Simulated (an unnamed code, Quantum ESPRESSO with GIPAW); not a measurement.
**11B and 19F NMR of KBF4 (Avogadrite), calculated**

The task is to compute the NMR parameters of KBF4 (Avogadrite) site by site.

Program: Quantum ESPRESSO with GIPAW 8.0dev (patched build). Level of theory: DFT, PBEsol, plane-wave PAW (pslibrary 1.0.0 recipes), scalar-relativistic, GIPAW; a patched development version of the program. Results are calculated unless marked as measured.

Report form: the programs' logs are mostly left out.

### Step 1. The structure

Symmetry: Pnma, No. 62, orthorhombic system. Conventional cell: a = 8.659 Å, b = 5.480 Å, c = 7.030 Å, α = 90.00°, β = 90.00°, γ = 90.00°. Nearest to K lie 12 F at 2.73 to 3.32 Å. Nearest to F lie 1 B at 1.42 Å and 3 K at 2.78 to 2.90 Å. Nearest to F lie 1 B at 1.40 Å and 3 K at 2.73 to 3.32 Å. Nearest to F lie 1 B at 1.41 Å and 3 K at 2.75 to 3.07 Å. B has 4 F at 1.40 to 1.42 Å nearest. Farther neighbours and most contacts between anions are not listed.

The cell is an entry of the Crystallography Open Database; it need not be the form that is stable at ambient conditions.

This structure had its atoms relaxed beforehand (DFT, PBEsol, plane-wave PAW (pslibrary 1.0.0 recipes), Quantum ESPRESSO with GIPAW), starting from the database entry, since shieldings follow bond lengths closely.

### Step 2. Self-consistent run

The shielding is a linear response of the occupied states, which this run provides. It is converged far beyond what an energy needs, since the response uses the wavefunctions themselves. No empty states are asked for: the response is solved without them. The mesh has a spacing of 0.45 Å⁻¹ at most. The PAW files were made with ld1.x from the pslibrary 1.0.0 recipes, with GIPAW reconstruction switched on (the recipe of F slightly mended, as the packaged one fails to give a sound file).

The input, scf.in:

```
&control
  calculation = 'scf'
  prefix = 'x'
  outdir = './tmp/'
  pseudo_dir = './'
/
&system
  ibrav = 0
  nat = 24
  ntyp = 3
  ecutwfc = 55
  ecutrho = 330
  nbnd = 80
/
&electrons
  conv_thr = 1.0d-10
  mixing_beta = 0.7
  electron_maxstep = 100
/
ATOMIC_SPECIES
  K 39.098 K.pbesol-spn-kjpaw_psl.1.0.0-gipaw.UPF
  F 18.998 F.pbesol-n-kjpaw_psl.1.0.0-gipaw.UPF
  B 10.810 B.pbesol-n-kjpaw_psl.1.0.0-gipaw.UPF
CELL_PARAMETERS angstrom
  8.65880000 0.00000000 0.00000000
  0.00000000 5.48000000 0.00000000
  0.00000000 0.00000000 7.02990000
ATOMIC_POSITIONS crystal
  K 0.81539988 0.75000000 0.83921357
  K 0.68460012 0.25000000 0.33921357
  K 0.31539988 0.75000000 0.66078643
  K 0.18460012 0.25000000 0.16078643
  F 0.07752457 0.46018808 0.80624050
  F 0.42247543 0.53981192 0.30624050
  F 0.57752457 0.03981192 0.69375950
  F 0.92247543 0.96018808 0.19375950
  F 0.92247543 0.53981192 0.19375950
  F 0.57752457 0.46018808 0.69375950
  F 0.42247543 0.96018808 0.30624050
  F 0.07752457 0.03981192 0.80624050
  F 0.08343743 0.75000000 0.39686183
  F 0.41656257 0.25000000 0.89686183
  F 0.58343743 0.75000000 0.10313817
  F 0.91656257 0.25000000 0.60313817
  F 0.81907279 0.75000000 0.44739120
  F 0.68092721 0.25000000 0.94739120
  F 0.31907279 0.75000000 0.05260880
  F 0.18092722 0.25000000 0.55260880
  B 0.93762063 0.75000000 0.31038007
  B 0.56237937 0.25000000 0.81038007
  B 0.43762063 0.75000000 0.18961993
  B 0.06237937 0.25000000 0.68961993
K_POINTS automatic
  2 3 2 0 0 0
```

Command:

```bash
mpirun -np 4 pw.x -nk 4 -in scf.in > scf.out
```

It converged in 13 cycles to an estimated accuracy of 3e-12 Ry, on 8 irreducible k-points.

### Step 3. Shieldings

The job finds the current that a weak uniform field induces (applied as a long wave, q_gipaw) and the field that this current makes at each nucleus. On atoms with p or d valence electrons much of the paramagnetic part arises close to the nucleus, where the PAW partial waves rebuild the true states. pawproj makes the reconstruction use the PAW data sets' own projectors.

The input, nmr.in:

```
&inputgipaw
  job = 'nmr'
  prefix = 'x'
  tmp_dir = './tmp/'
  restart_mode = 'from_scratch'
  verbosity = 'low'
  q_gipaw = 0.01
  spline_ps = .true.
  conv_threshold = 1.0d-11
  use_nmr_macroscopic_shape = .false.
  pawproj(1) = .true.
  pawproj(2) = .true.
  pawproj(3) = .true.
/
```

Command:

```bash
mpirun -np 4 gipaw.x -in nmr.in > nmr.out
```

The f-sum rule is met to 0.048 of 147.2 (0.03 %). Converged shieldings require that this miss be small, but a small miss does not prove them.

From the symmetric part of each tensor, with principal values σ11 ≤ σ22 ≤ σ33: σ_iso is their mean, the span is σ33 − σ11 and the skew 3(σ_iso − σ22)/span. (gipaw.x prints an anisotropy in another convention.)

```
site  atom no.  atoms in cell  σ_iso (ppm)  span (ppm)  skew
   K         1              4       1228.6        13.5  0.06
F(1)         5              8        298.7        49.9  0.97
F(2)        13              4        304.9        73.4  0.91
F(3)        17              4        303.9        59.8  0.97
   B        21              4         85.1         3.3  0.35
```

The macroscopic shape term is switched off. For a spherical sample the valence susceptibility of this run would add about 8 ppm to every site, a rough estimate, since the susceptibility converges slowly and lacks part of the PAW terms. Differences within the crystal don't depend on it, but shieldings of different compounds can't be compared to better than a few ppm without it.

In this run the largest span is that of F(2) (site symmetry m), with principal values 279.3, 282.6 and 352.7 ppm. On F(1) the most shielded direction lies 4° off its short bond to B: a field along the bond can't mix the bonding orbital with those across it, so the paramagnetic term is smallest there. On F(2) the most shielded direction lies along its short bond to B: a field along the bond can't mix the bonding orbital with those across it, so the paramagnetic term is smallest there.

How the isotropic values are made up (ppm). The core part is that of the free atom's core; bare is the current of the smooth valence states; the last two are what the PAW spheres add to the diamagnetic and the paramagnetic current:

```
site    core   bare  reconstruction, dia  reconstruction, para
   K  1192.4  125.6                 -3.5                 -85.9
F(1)   305.8   91.7                 43.3                -142.2
F(2)   305.8   93.0                 43.4                -137.3
F(3)   305.8   92.7                 43.3                -138.0
   B   164.8  -46.8                  2.9                 -35.7
```

### Step 4. Quadrupolar couplings

11B and 39K have a quadrupole moment, which couples to the field gradient and broadens the lines. The gradient is a property of the ground-state density and needs no response; it is taken from a second code that counts the whole PAW charge. C_Q = eQV_zz/h, with Q = 0.04059 barn for 11B, 0.0603 barn for 39K.

This step: DFT, PBEsol, plane-wave PAW, default files (PAW set soft_2), scalar-relativistic, field gradients (unnamed code), on the same atoms.

The input, input.yaml:

```yaml
crystal:
  lattice:
    - [8.6588, 0.0, 0.0]
    - [0.0, 5.48, 0.0]
    - [0.0, 0.0, 7.0299]
  atoms:
    - { symbol: K, position: [0.815399882, 0.75, 0.8392135716] }
    - { symbol: K, position: [0.684600118, 0.25, 0.3392135716] }
    - { symbol: K, position: [0.315399882, 0.75, 0.6607864284] }
    - { symbol: K, position: [0.184600118, 0.25, 0.1607864284] }
    - { symbol: F, position: [0.0775245736, 0.4601880819, 0.8062405021] }
    - { symbol: F, position: [0.4224754264, 0.5398119181, 0.3062405021] }
    - { symbol: F, position: [0.5775245736, 0.0398119181, 0.6937594979] }
    - { symbol: F, position: [0.9224754264, 0.9601880819, 0.1937594979] }
    - { symbol: F, position: [0.9224754264, 0.5398119181, 0.1937594979] }
    - { symbol: F, position: [0.5775245736, 0.4601880819, 0.6937594979] }
    - { symbol: F, position: [0.4224754264, 0.9601880819, 0.3062405021] }
    - { symbol: F, position: [0.0775245736, 0.0398119181, 0.8062405021] }
    - { symbol: F, position: [0.0834374259, 0.75, 0.3968618299] }
    - { symbol: F, position: [0.4165625741, 0.25, 0.8968618299] }
    - { symbol: F, position: [0.5834374259, 0.75, 0.1031381701] }
    - { symbol: F, position: [0.9165625741, 0.25, 0.6031381701] }
    - { symbol: F, position: [0.819072785, 0.75, 0.4473912014] }
    - { symbol: F, position: [0.680927215, 0.25, 0.9473912014] }
    - { symbol: F, position: [0.319072785, 0.75, 0.0526087986] }
    - { symbol: F, position: [0.180927215, 0.25, 0.5526087986] }
    - { symbol: B, position: [0.9376206312, 0.75, 0.3103800657] }
    - { symbol: B, position: [0.5623793688, 0.25, 0.8103800657] }
    - { symbol: B, position: [0.4376206312, 0.75, 0.1896199343] }
    - { symbol: B, position: [0.0623793688, 0.25, 0.6896199343] }
kpoints:
  mp_grid: { grid: [2, 3, 3] }
scf:
  occupations: { method: fixed }
hamiltonian:
  xc: pbesol
  pseudopotentials: { kind: paw, frozen_core: stored }
output:
  forces: false
  stress: false
  efg: { quadrupole_moments_barn: { K: 0.0603, B: 0.04059 } }
```

Command:

```bash
dft run input.yaml --threads 4 --pin off --max-ram 16384MiB --backend cpu --events-out ev --progress --plain --runs-dir out
```

Wall time 4 s (4 threads); peak memory 1 GiB.

Among nuclei of half-integer spin the second-order effect is largest for 39K on K (spin 3/2, C_Q 0.97 MHz): at 9.4 T it moves the centre of gravity of the MAS line by -75 ppm from δ_iso, and by a quarter of that at twice the field, by δ_Q = −(3/40)(C_Q/ν0)²(1 + η²/3)[I(I+1) − 3/4]/[I²(2I−1)²] × 10⁶ ppm with ν0 = 18.7 MHz.

### Step 5. Sites, surroundings and shifts

Covalently bonded atoms count as neighbours within 1.18 times the sum of their radii. Otherwise a cation's neighbours lie within 1.2 times its shortest bond (1.3 for large cations, each anion's radius taken off where they differ), and an anion's are the cations that count it.

```
site  atom no.  atoms in cell  surroundings     bonds (Å)  σ_iso (ppm)  C_Q (MHz)   η_Q
   K         1              4          KF12  2.73 to 3.32       1228.6       0.97  0.57
F(1)         5              8  bound to BK3  1.42 to 2.90        298.7          -     -
F(2)        13              4  bound to BK3  1.40 to 3.32        304.9          -     -
F(3)        17              4  bound to BK3  1.41 to 3.07        303.9          -     -
   B        21              4           BF4  1.40 to 1.42         85.1      -0.11  0.84
```

The 3 F sites spread over 6.1 ppm in shielding, from F(1) (least shielded) to F(2).

Simulated spectrum: 19F MAS at 40 kHz, 7.05 T (282.5 MHz), lines broadened by 2 ppm; the axis counts ppm from the isotropic position of F(2), as −Δσ; rigid lattice, with dipolar and J couplings left out. Its lines over 1.5 % of the strongest:

```
offset (ppm)  area
         6.1  1.00
         0.5  0.99
```

At this broadening the 3 sites give 2 resolved isotropic lines.

### Step 6. What the settings change

Each row names what was changed: another mesh tests the sampling of the zone.

Changes of σ_iso (ppm) against the run above (PBEsol, cutoffs 55 and 330 Ry, mesh 2×3×2).

```
       run  f-sum miss     K  F(1)  F(2)  F(3)     B
mesh 3×4×3       0.046  +0.1  +0.1  +0.1  +0.1  -0.0
```

### Step 7. A run with a fault

One more run, with a slip of the kind that is easily made.

nmr.in: that of step 3 with these lines changed.

```diff
@@ -6,3 +6,3 @@
   verbosity = 'low'
-  q_gipaw = 0.01
+  q_gipaw = 1.0d-05
   spline_ps = .true.
```

Command:

```bash
mpirun -np 4 gipaw.x -in nmr.in > nmr.out
```

The run ends without an error, but the fault (a field wave vector far too short) moves σ_iso of K by -33.3 ppm (both without the shape term); the f-sum rule is missed by 0.048 electrons. Its numbers are not to be used. The result is a difference divided by q, so numerical noise grows.

### Step 8. Results

```yaml
11b_shielding_without_shape_term: 85.1 ppm
11b_size_of_c_q: 0.11 MHz
19f_shielding_without_shape_term: 298.7, 303.9, 304.9 ppm
39k_shielding_without_shape_term: 1228.6 ppm
39k_size_of_c_q: 0.97 MHz
```

11B has one site (BF4), with isotropic shielding 85.1 ppm (shape term left out) and C_Q -0.11 MHz. A shift needs a reference, δ = σ_ref − σ, fixed on measured compounds; for 11B of this kind at this level too few were at hand, or they scattered too widely about a line, so none is given. Going to mesh 3×4×3 changes no isotropic shielding by more than 0.14 ppm, so the main run is converged in that respect. A higher cutoff was not carried through on these files. Groups such as BF4 often reorient fast at room temperature, which averages anisotropies and couplings that this rigid-lattice calculation keeps whole. This build of gipaw.x prints that it is not audited and that its numbers are no references by themselves. It also reports spline_ps as false although the input sets it; why was not traced. The field gradients use PAW files made for PBE.

[Logs are printed without paths, hosts, clocks, repeated set-up lines and the standing remarks that a program may print on its own settings, such as how far it seeks lower states.]

[Hosts, paths, dates, database ids (printed as entryN), source tags and the programs' standing remarks are cut or masked in the printed files.]

[Where no reference line passes its bar on scatter, no shift is given, so a measured shift of this compound may stand uncompared.]
